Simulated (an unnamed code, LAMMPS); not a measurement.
**Localised basis functions on ionic liquid triethylsulfonium BF4- with Li salt at 350 K (168 atoms)**

Wanted: errors and times of a linear-scaling basis for ionic liquid triethylsulfonium BF4- with Li salt at 350 K (168 atoms). A setting counts as converged where the r.m.s. difference of forces stays under 1 % of the r.m.s. force.

Method: Kohn-Sham DFT, PBE+D4, PAW (set soft_2), plane waves, in the unnamed code.

Most raw output is cut from this account.

## Step 1: The starting structure

The cell holds 168 atoms: 36 C, 6 S, 90 H, 7 B, 28 F and 1 Li. Its edges and angles: a = 12.118 Å, b = 12.118 Å, c = 12.118 Å, α = 90.0°, β = 90.0°, γ = 90.0°. 6 triethylsulfonium, 7 BF4-, 1 Li+ placed at random, at 1.24 g/cm³; overlaps pushed apart, then 10 ps at 700 K with stiff harmonic cages for PF6 and BF4 with UFF radii; Joung-Cheatham ions (J. Phys. Chem. B 112, 9020 (2008)); MMFF94 bonds, angles, torsions, charges and radii (Halgren, J. Comput. Chem. 17, 490 (1996)) in harmonic and 12-6 forms; charges of ions scaled by 0.8. Snapshot after 30 ps at 350 K and fixed volume.

Limits known from the start: The network of contacts between molecules at the start is that of the classical potential that made the cell, and needn't be the one that DFT or experiment would give. The density was typed from a rule of thumb and may lie off the real one at this temperature. Sampling is at Γ alone, for a cell whose shortest periodic width is 12 Å.

## Step 2: How the cell was made

A classical potential makes the cell, at a small fraction of what the same run would cost in DFT.

This step: classical MD, stiff harmonic cages for PF6 and BF4 with UFF radii; Joung-Cheatham ions (J. Phys. Chem. B 112, 9020 (2008)); MMFF94 bonds, angles, torsions, charges and radii (Halgren, J. Comput. Chem. 17, 490 (1996)) in harmonic and 12-6 forms; charges of ions scaled by 0.8 (LAMMPS 22 Jul 2025 - Update 4).

The input, in.lmp:

```
# ionic liquid triethylsulfonium BF4- with Li salt
units real
atom_style full
boundary p p p
bond_style harmonic
angle_style harmonic
dihedral_style opls
improper_style harmonic
special_bonds lj 0 0 0.5 coul 0 0 0.75
read_data data.lmp
neigh_modify delay 0 every 1 check yes one 4000
comm_modify cutoff 12.0
timestep 0.5
thermo_style custom step time temp pe press density
thermo_modify norm yes
# push overlapping molecules apart
pair_style soft 2.6
pair_coeff * * 0.0
variable a equal ramp(1,60)
fix ad all adapt 1 pair soft a * * v_a
velocity all create 700 113532 mom yes dist gaussian
fix lim all nve/limit 0.03
fix lan all langevin 700 700 50 113533 zero yes
thermo 1000
run 3000 post no
unfix ad
pair_style lj/cut/coul/long 9.0
pair_modify mix arithmetic tail yes
pair_coeff 1 1 0.0678 3.3680   # C
pair_coeff 2 2 0.2681 3.6400   # S
pair_coeff 3 3 0.0216 2.5400   # H
pair_coeff 4 4 0.1800 3.6375   # B
pair_coeff 5 5 0.0500 2.9970   # F
pair_coeff 6 6 0.3367 1.4094   # Li
# [... 18 lines left out ...]
compute msd all msd com yes
thermo 7500
fix md all nvt temp 350 350 100
run 30000 post no
print "== T350: mean square displacement over the hold $(c_msd[4]:%.2f) A^2"
unfix md
uncompute msd
write_dump all custom T350.dump id type xs ys zs modify sort id
```

Launch:

```sh
$ lmp -in in.lmp -log none -nocite
```

The input also reads data.lmp (atoms, bonds and types; not printed here).

## Step 3: Plane-wave single point

The first run uses the default basis; a harder plane-wave run follows as the reference for the support functions.

The input, input.yaml:

```yaml
crystal:
  lattice:
    - [12.11846, 0.0, 0.0]
    - [0.0, 12.11846, 0.0]
    - [0.0, 0.0, 12.11846]
  atoms:
    - { symbol: C, position: [0.66418, 0.5982, 0.64163] }
    - { symbol: C, position: [0.57647, 0.68451, 0.62173] }
    - { symbol: S, position: [0.43805, 0.61765, 0.61264] }
    - { symbol: C, position: [0.35485, 0.74569, 0.60422] }
    - { symbol: C, position: [0.34177, 0.80045, 0.7171] }
    - { symbol: C, position: [0.44784, 0.60414, 0.46903] }
    - { symbol: C, position: [0.34559, 0.54787, 0.42135] }
    - { symbol: H, position: [0.74401, 0.63489, 0.63066] }
    - { symbol: H, position: [0.64441, 0.53712, 0.57424] }
    - { symbol: H, position: [0.65859, 0.56813, 0.72882] }
    - { symbol: H, position: [0.59203, 0.74688, 0.55428] }
    - { symbol: H, position: [0.57801, 0.72567, 0.70049] }
    - { symbol: H, position: [0.2797, 0.7065, 0.57113] }
    - { symbol: H, position: [0.38201, 0.80424, 0.54157] }
    - { symbol: H, position: [0.28052, 0.86927, 0.70442] }
    - { symbol: H, position: [0.41773, 0.83436, 0.74664] }
    - { symbol: H, position: [0.31106, 0.74641, 0.78336] }
    - { symbol: H, position: [0.45021, 0.69142, 0.43888] }
    - { symbol: H, position: [0.51928, 0.55765, 0.44233] }
    - { symbol: H, position: [0.27183, 0.58336, 0.45268] }
    - { symbol: H, position: [0.34657, 0.54611, 0.33527] }
    - { symbol: H, position: [0.35034, 0.46418, 0.46049] }
    - { symbol: C, position: [0.95594, 0.96949, 0.6746] }
    - { symbol: C, position: [0.05365, 0.96006, 0.74074] }
    - { symbol: S, position: [0.03339, 0.0024, 0.87784] }
    - { symbol: C, position: [0.07607, 0.1451, 0.8683] }
    - { symbol: C, position: [0.09216, 0.20007, 0.97739] }
    - { symbol: C, position: [0.16086, 0.94299, 0.93453] }
    - { symbol: C, position: [0.15105, 0.92842, 0.05309] }
    - { symbol: H, position: [0.96397, 0.91639, 0.59633] }
    - { symbol: H, position: [0.87595, 0.94572, 0.70475] }
    - { symbol: H, position: [0.95672, 0.05646, 0.63997] }
    [... 130 atom lines left out ...]
    - { symbol: B, position: [0.02578, 0.61056, 0.61914] }
    - { symbol: F, position: [0.93248, 0.54831, 0.64644] }
    - { symbol: F, position: [0.05487, 0.67766, 0.7037] }
    - { symbol: F, position: [0.99418, 0.68324, 0.5337] }
    - { symbol: F, position: [0.1239, 0.55051, 0.59663] }
    - { symbol: Li, position: [0.42931, 0.07362, 0.4208] }
kpoints:
  mp_grid: { grid: [1, 1, 1] }
hamiltonian:
  xc: pbe
  dispersion: d4
scf:
  occupations: { method: fixed }
output:
  forces: true
  stress: true
  populations: true
  dos:
    method: { smearing: { sigma: 0.15 } }
    de: 0.1
    projected: { site_lists: { B: [B], C: [C], F: [F], H: [H], Li: [Li] } }
  eigenvalues: true
  write_density: true
  write_potential: true
  volumetric_format: npy
  elf: true
```

Launch:

```sh
$ dft run input.yaml --threads 8 --pin off --max-ram 15872MiB --backend cpu --events-out ev --progress --plain --runs-dir out
```

Elapsed: 8 s, on 8 threads of AMD EPYC 9R45, shared host; peak memory 2.6 GiB; 53 s of CPU time.

The program notes that the exchange-correlation potential is rough where the density is thin.

Numbers from this run:

```yaml
free_energy: -39852.8849 eV
free_energy_per_atom: -237.2196 eV/atom
scf_cycles: 10
pressure: 1.863 GPa
r_m_s_force_component: 1 eV/Å
longest_force: 4.663 eV/Å
fermi_energy: -1.171 eV
spacing_of_highest_filled_and_lowest_empty_level: 3.598 eV
spilling_of_the_projection: 0.01127
```

The r.m.s. force component of 1.0 eV/Å and the pressure of 1.9 GPa set the scale for the differences below.

## Step 4: Plane waves at 750 eV (750 eV)

A harder cutoff gives the support functions a reference with less basis error.

input.yaml, the sections that differ from step 3:

```yaml
output:
  forces: true
  eigenvalues: true
basis:
  ecutwfc: "750 eV"
# crystal, kpoints, hamiltonian, scf: as in step 3
```

Elapsed: 8.3 s, on 8 threads; peak memory 5.3 GiB; 61 s of CPU time.

Forces differ from the reference by 5.0 meV/Å r.m.s., 0.50 % of their size, within a tolerance of 1 %; the energy by -3.3 meV/atom.

## Step 5: Support functions medium

With localised support functions most steps grow linearly with size, though the diagonalisation grows faster unless the density matrix is cut; this run measures error and cost at this size. Besides, the program derives a nominal cutoff of 631 eV for this run, against the reference's 750.

This step: Kohn-Sham DFT, PBE+D4, PAW (set soft_2), localised support functions (medium) (unnamed code).

input.yaml, the sections that differ from step 4:

```yaml
scf:
  occupations: { method: fixed }
  eigensolver: { kind: { support_functions: { accuracy: medium } } }
  max_iter: 150
# crystal, kpoints, hamiltonian, output: as in step 4
# basis: removed
```

Run time: 36 s. Hardware: 8 threads; peak memory 5 GiB; 4.5 min of CPU time.

The program notes that the band table was not solved further than the SCF left it and it switched symmetry off.

Keys that differ from the reference: basis.ecutwfc removed, support_functions.accuracy = "medium" and scf.max_iter = 150.

Forces differ from the reference by 0.43 meV/Å r.m.s., 0.043 % of their size, well within a tolerance of 1 %; the energy by -0.62 meV/atom. It took 4.3 times the reference's time (shared host, so rough).

## Step 6: Support functions low

With localised support functions most steps grow linearly with size, though the diagonalisation grows faster unless the density matrix is cut; this run measures error and cost at this size. Besides, the program derives a nominal cutoff of 420 eV for this run, against the reference's 750.

This step: Kohn-Sham DFT, PBE+D4, PAW (set soft_2), localised support functions (low) (unnamed code).

input.yaml, the sections that differ from step 5:

```yaml
scf:
  occupations: { method: fixed }
  eigensolver: { kind: { support_functions: { accuracy: low } } }
  max_iter: 150
# crystal, kpoints, hamiltonian, output: as in step 5
```

Elapsed: 32 s, on 8 threads; peak memory 4.6 GiB; 4 min of CPU time.

Keys that differ from the reference: basis.ecutwfc removed, support_functions.accuracy = "low" and scf.max_iter = 150.

Forces differ from the reference by 0.49 meV/Å r.m.s., 0.049 % of their size, well within a tolerance of 1 %; the energy by -0.62 meV/atom. It took 3.8 times the reference's time (shared host, so rough).

## Step 7: Support functions high

With localised support functions most steps grow linearly with size, though the diagonalisation grows faster unless the density matrix is cut; this run measures error and cost at this size.

This step: Kohn-Sham DFT, PBE+D4, PAW (set soft_2), localised support functions (high) (unnamed code).

input.yaml, the sections that differ from step 6:

```yaml
scf:
  occupations: { method: fixed }
  eigensolver: { kind: { support_functions: { accuracy: high } } }
  max_iter: 150
# crystal, kpoints, hamiltonian, output: as in step 6
```

It took 4 s on 8 threads; peak memory 1.1 GiB.

The run ended with an error.

The program's message: “Error: memory limit exceeded: the `scf loop` phase needs 15.85 GiB against the run's memory maximum of 15.50 GiB; largest carriers: support functions 12.09 GiB, density mixer 1.20 GiB, ion tables 0.91 …”

The refusal is over memory: the job needs 15.85 GiB where 15.50 GiB were allowed.

## Step 8: Support functions high

After the refusal for memory the run is tried again with basis.xc_grid typed, in the hope of saving memory. Against the reference, the basis becomes support functions and the exchange-correlation grid changes.

Edit input.yaml of step 7 so:

```diff
@@ -19 +19,3 @@
   eigenvalues: true
+basis:
+  xc_grid: 1
```

Run time: 4 s. Hardware: 8 threads; peak memory 1.2 GiB.

The run ended with an error.

The program's message: “Error: memory limit exceeded: the `scf loop` phase needs 15.75 GiB against the run's memory maximum of 15.50 GiB; largest carriers: support functions 12.09 GiB, density mixer 1.20 GiB, iteration grids …”

The refusal is over memory: the job needs 15.75 GiB where 15.50 GiB were allowed.

## Step 9: Support functions medium, radius 3.34 Å

The radius confines each support function; a larger one gives more freedom and more work per atom. Besides, the program derives a nominal cutoff of 631 eV for this run, against the reference's 750.

This step: Kohn-Sham DFT, PBE+D4, PAW (set soft_2), localised support functions (medium) (unnamed code).

input.yaml, the sections that differ from step 8:

```yaml
scf:
  occupations: { method: fixed }
  eigensolver: { kind: { support_functions: { accuracy: medium, radius: 3.34 } } }
  max_iter: 150
# crystal, kpoints, hamiltonian, output: as in step 8
# basis: removed
```

Elapsed: 35 s, on 8 threads; peak memory 4.8 GiB.

Keys that differ from the reference: basis.ecutwfc removed, support_functions.accuracy = "medium", support_functions.radius = 3.34 and scf.max_iter = 150.

Forces differ from the reference by 0.46 meV/Å r.m.s., 0.046 % of their size, well within a tolerance of 1 %; the energy by -0.62 meV/atom. It took 4.2 times the reference's time (shared host, so rough).

## Step 10: Support functions medium, radius 3.61 Å

input.yaml, the sections that differ from step 9:

```yaml
scf:
  occupations: { method: fixed }
  eigensolver: { kind: { support_functions: { accuracy: medium, radius: 3.61 } } }
  max_iter: 150
# crystal, kpoints, hamiltonian, output: as in step 9
```

Wall time 38 s (8 threads); peak memory 5.3 GiB.

Keys that differ from the reference: basis.ecutwfc removed, support_functions.accuracy = "medium", support_functions.radius = 3.61 and scf.max_iter = 150.

Forces differ from the reference by 0.40 meV/Å r.m.s., 0.040 % of their size, well within a tolerance of 1 %; the energy by -0.62 meV/atom. It took 4.6 times the reference's time (shared host, so rough).

## Step 11: Support functions medium, radius 3.85 Å

input.yaml, the sections that differ from step 10:

```yaml
scf:
  occupations: { method: fixed }
  eigensolver: { kind: { support_functions: { accuracy: medium, radius: 3.85 } } }
  max_iter: 150
# crystal, kpoints, hamiltonian, output: as in step 10
```

It took 48 s on 8 threads; peak memory 5.7 GiB; 6 min of CPU time.

Keys that differ from the reference: basis.ecutwfc removed, support_functions.accuracy = "medium", support_functions.radius = 3.85 and scf.max_iter = 150.

Forces differ from the reference by 0.36 meV/Å r.m.s., 0.036 % of their size, well within a tolerance of 1 %; the energy by -0.62 meV/atom. It took 5.7 times the reference's time (shared host, so rough).

## Step 12: Support functions medium, radius 4.13 Å

input.yaml, the sections that differ from step 11:

```yaml
scf:
  occupations: { method: fixed }
  eigensolver: { kind: { support_functions: { accuracy: medium, radius: 4.13 } } }
  max_iter: 150
# crystal, kpoints, hamiltonian, output: as in step 11
```

It took 60 s on 8 threads; peak memory 6.2 GiB; 7.5 min of CPU time.

Keys that differ from the reference: basis.ecutwfc removed, support_functions.accuracy = "medium", support_functions.radius = 4.13 and scf.max_iter = 150.

Forces differ from the reference by 0.35 meV/Å r.m.s., 0.035 % of their size, well within a tolerance of 1 %; the energy by -0.62 meV/atom. It took 7.2 times the reference's time (shared host, so rough).

## Step 13: Support functions medium, radius 4.64 Å

input.yaml, the sections that differ from step 12:

```yaml
scf:
  occupations: { method: fixed }
  eigensolver: { kind: { support_functions: { accuracy: medium, radius: 4.64 } } }
  max_iter: 150
# crystal, kpoints, hamiltonian, output: as in step 12
```

The job ended after 82 s (8 threads; peak memory 7.7 GiB; 10 min of CPU time).

Keys that differ from the reference: basis.ecutwfc removed, support_functions.accuracy = "medium", support_functions.radius = 4.64 and scf.max_iter = 150.

Forces differ from the reference by 0.34 meV/Å r.m.s., 0.034 % of their size, well within a tolerance of 1 %; the energy by -0.62 meV/atom. It took 9.9 times the reference's time (shared host, so rough).

## Step 14: Support functions medium, radius 5.16 Å

input.yaml, the sections that differ from step 13:

```yaml
scf:
  occupations: { method: fixed }
  eigensolver: { kind: { support_functions: { accuracy: medium, radius: 5.16 } } }
  max_iter: 150
# crystal, kpoints, hamiltonian, output: as in step 13
```

The job ended after 1.9 min (8 threads; peak memory 9.6 GiB).

Keys that differ from the reference: basis.ecutwfc removed, support_functions.accuracy = "medium", support_functions.radius = 5.16 and scf.max_iter = 150.

Forces differ from the reference by 0.33 meV/Å r.m.s., 0.033 % of their size, well within a tolerance of 1 %; the energy by -0.62 meV/atom. It took 14 times the reference's time (shared host, so rough).

## Step 15: A repeat

The input is that of the reference in all keys that bear on the result, so the run is a repeat.

This step: Kohn-Sham DFT, PBE+D4, PAW (set soft_2), plane waves (unnamed code).

input.yaml, the sections that differ from step 14:

```yaml
scf:
  occupations: { method: fixed }
output:
  forces: true
  stress: true
  populations: true
  dos:
    method: { smearing: { sigma: 0.08 } }
    de: 0.1
    projected: { site_lists: { B: [B], C: [C], F: [F], H: [H], Li: [Li] } }
  eigenvalues: true
# crystal, kpoints, hamiltonian: as in step 14
```

Wall time 7 s (8 threads); peak memory 2.6 GiB; 50 s of CPU time.

Forces differ from the reference by 0 meV/Å r.m.s., 0 % of their size.

Runs without a result: support functions high (refused); support functions high (refused).

## Step 16: The ladder side by side

Each row is set against the plane-wave reference (Kohn-Sham DFT, PBE+D4, PAW (set soft_2), plane waves; r.m.s. force component 1.00 eV/Å). Energies are set beside the reference only for runs with its functional, potentials and electron count. Times are for 8 threads of AMD EPYC 9R45, shared host. The reference's time includes the DOS, ELF, the stress and grids, which some other runs skip.

| run | Δ force, r.m.s. (meV/Å) | share of r.m.s. force (%) | Δ energy (meV/atom) | Δ pressure (GPa) | Δ gap (eV) | cycles | time | host memory (GiB) |
| --- | --- | --- | --- | --- | --- | --- | --- | --- |
| reference | - | - | - | - | - | 10 | 8 s | 2.6 |
| plane waves at 750 eV (750 eV) | 4.97 | 0.497 | -3.29 | - | -5.0e-4 | 10 | 8.3 s | 5.3 |
| repeat of the reference | 0 | 0 | 0 | 0 | 0 | 10 | 7 s | 2.6 |

## Step 17: All settings compared

Differences are against the run with plane waves at 750 eV (Kohn-Sham DFT, PBE+D4, PAW (set soft_2), plane waves), whose r.m.s. force component is 0.999 eV/Å. Energies are set beside the reference only for runs with its functional, potentials and electron count. Times are for 8 threads of AMD EPYC 9R45, shared host.

| run | Δ force, r.m.s. (meV/Å) | share of r.m.s. force (%) | Δ energy (meV/atom) | Δ gap (eV) | cycles | time | host memory (GiB) |
| --- | --- | --- | --- | --- | --- | --- | --- |
| reference | - | - | - | - | 10 | 8.3 s | 5.3 |
| support functions medium | 0.435 | 0.0435 | -0.619 | 6.0e-4 | 13 | 36 s | 5.0 |
| support functions low | 0.491 | 0.0491 | -0.618 | 0.0024 | 12 | 32 s | 4.6 |
| support functions medium, radius 3.34 Å | 0.459 | 0.0459 | -0.619 | 4.0e-4 | 13 | 35 s | 4.8 |
| support functions medium, radius 3.61 Å | 0.402 | 0.0403 | -0.619 | 8.0e-4 | 13 | 38 s | 5.3 |
| support functions medium, radius 3.85 Å | 0.36 | 0.0361 | -0.619 | 9.0e-4 | 13 | 48 s | 5.7 |
| support functions medium, radius 4.13 Å | 0.352 | 0.0352 | -0.619 | 6.0e-4 | 14 | 60 s | 6.2 |
| support functions medium, radius 4.64 Å | 0.34 | 0.034 | -0.619 | 6.0e-4 | 14 | 82 s | 7.7 |
| support functions medium, radius 5.16 Å | 0.334 | 0.0334 | -0.619 | 7.0e-4 | 14 | 1.9 min | 9.6 |

(Part 1 of 2 ends here.)

[Logs are printed without paths, hosts, clocks, repeated set-up lines and the standing remarks that a program may print on its own settings, such as how far it seeks lower states.]

[Hosts, paths, dates, database ids (printed as entryN), source tags and the programs' standing remarks are cut or masked in the printed files.]

[The MMFF94 radii named for the starting cell were scaled by 0.96; in molecules described by MMFF94, hydrogen bound to N, O or S took a small fixed 12-6 site in their place.]
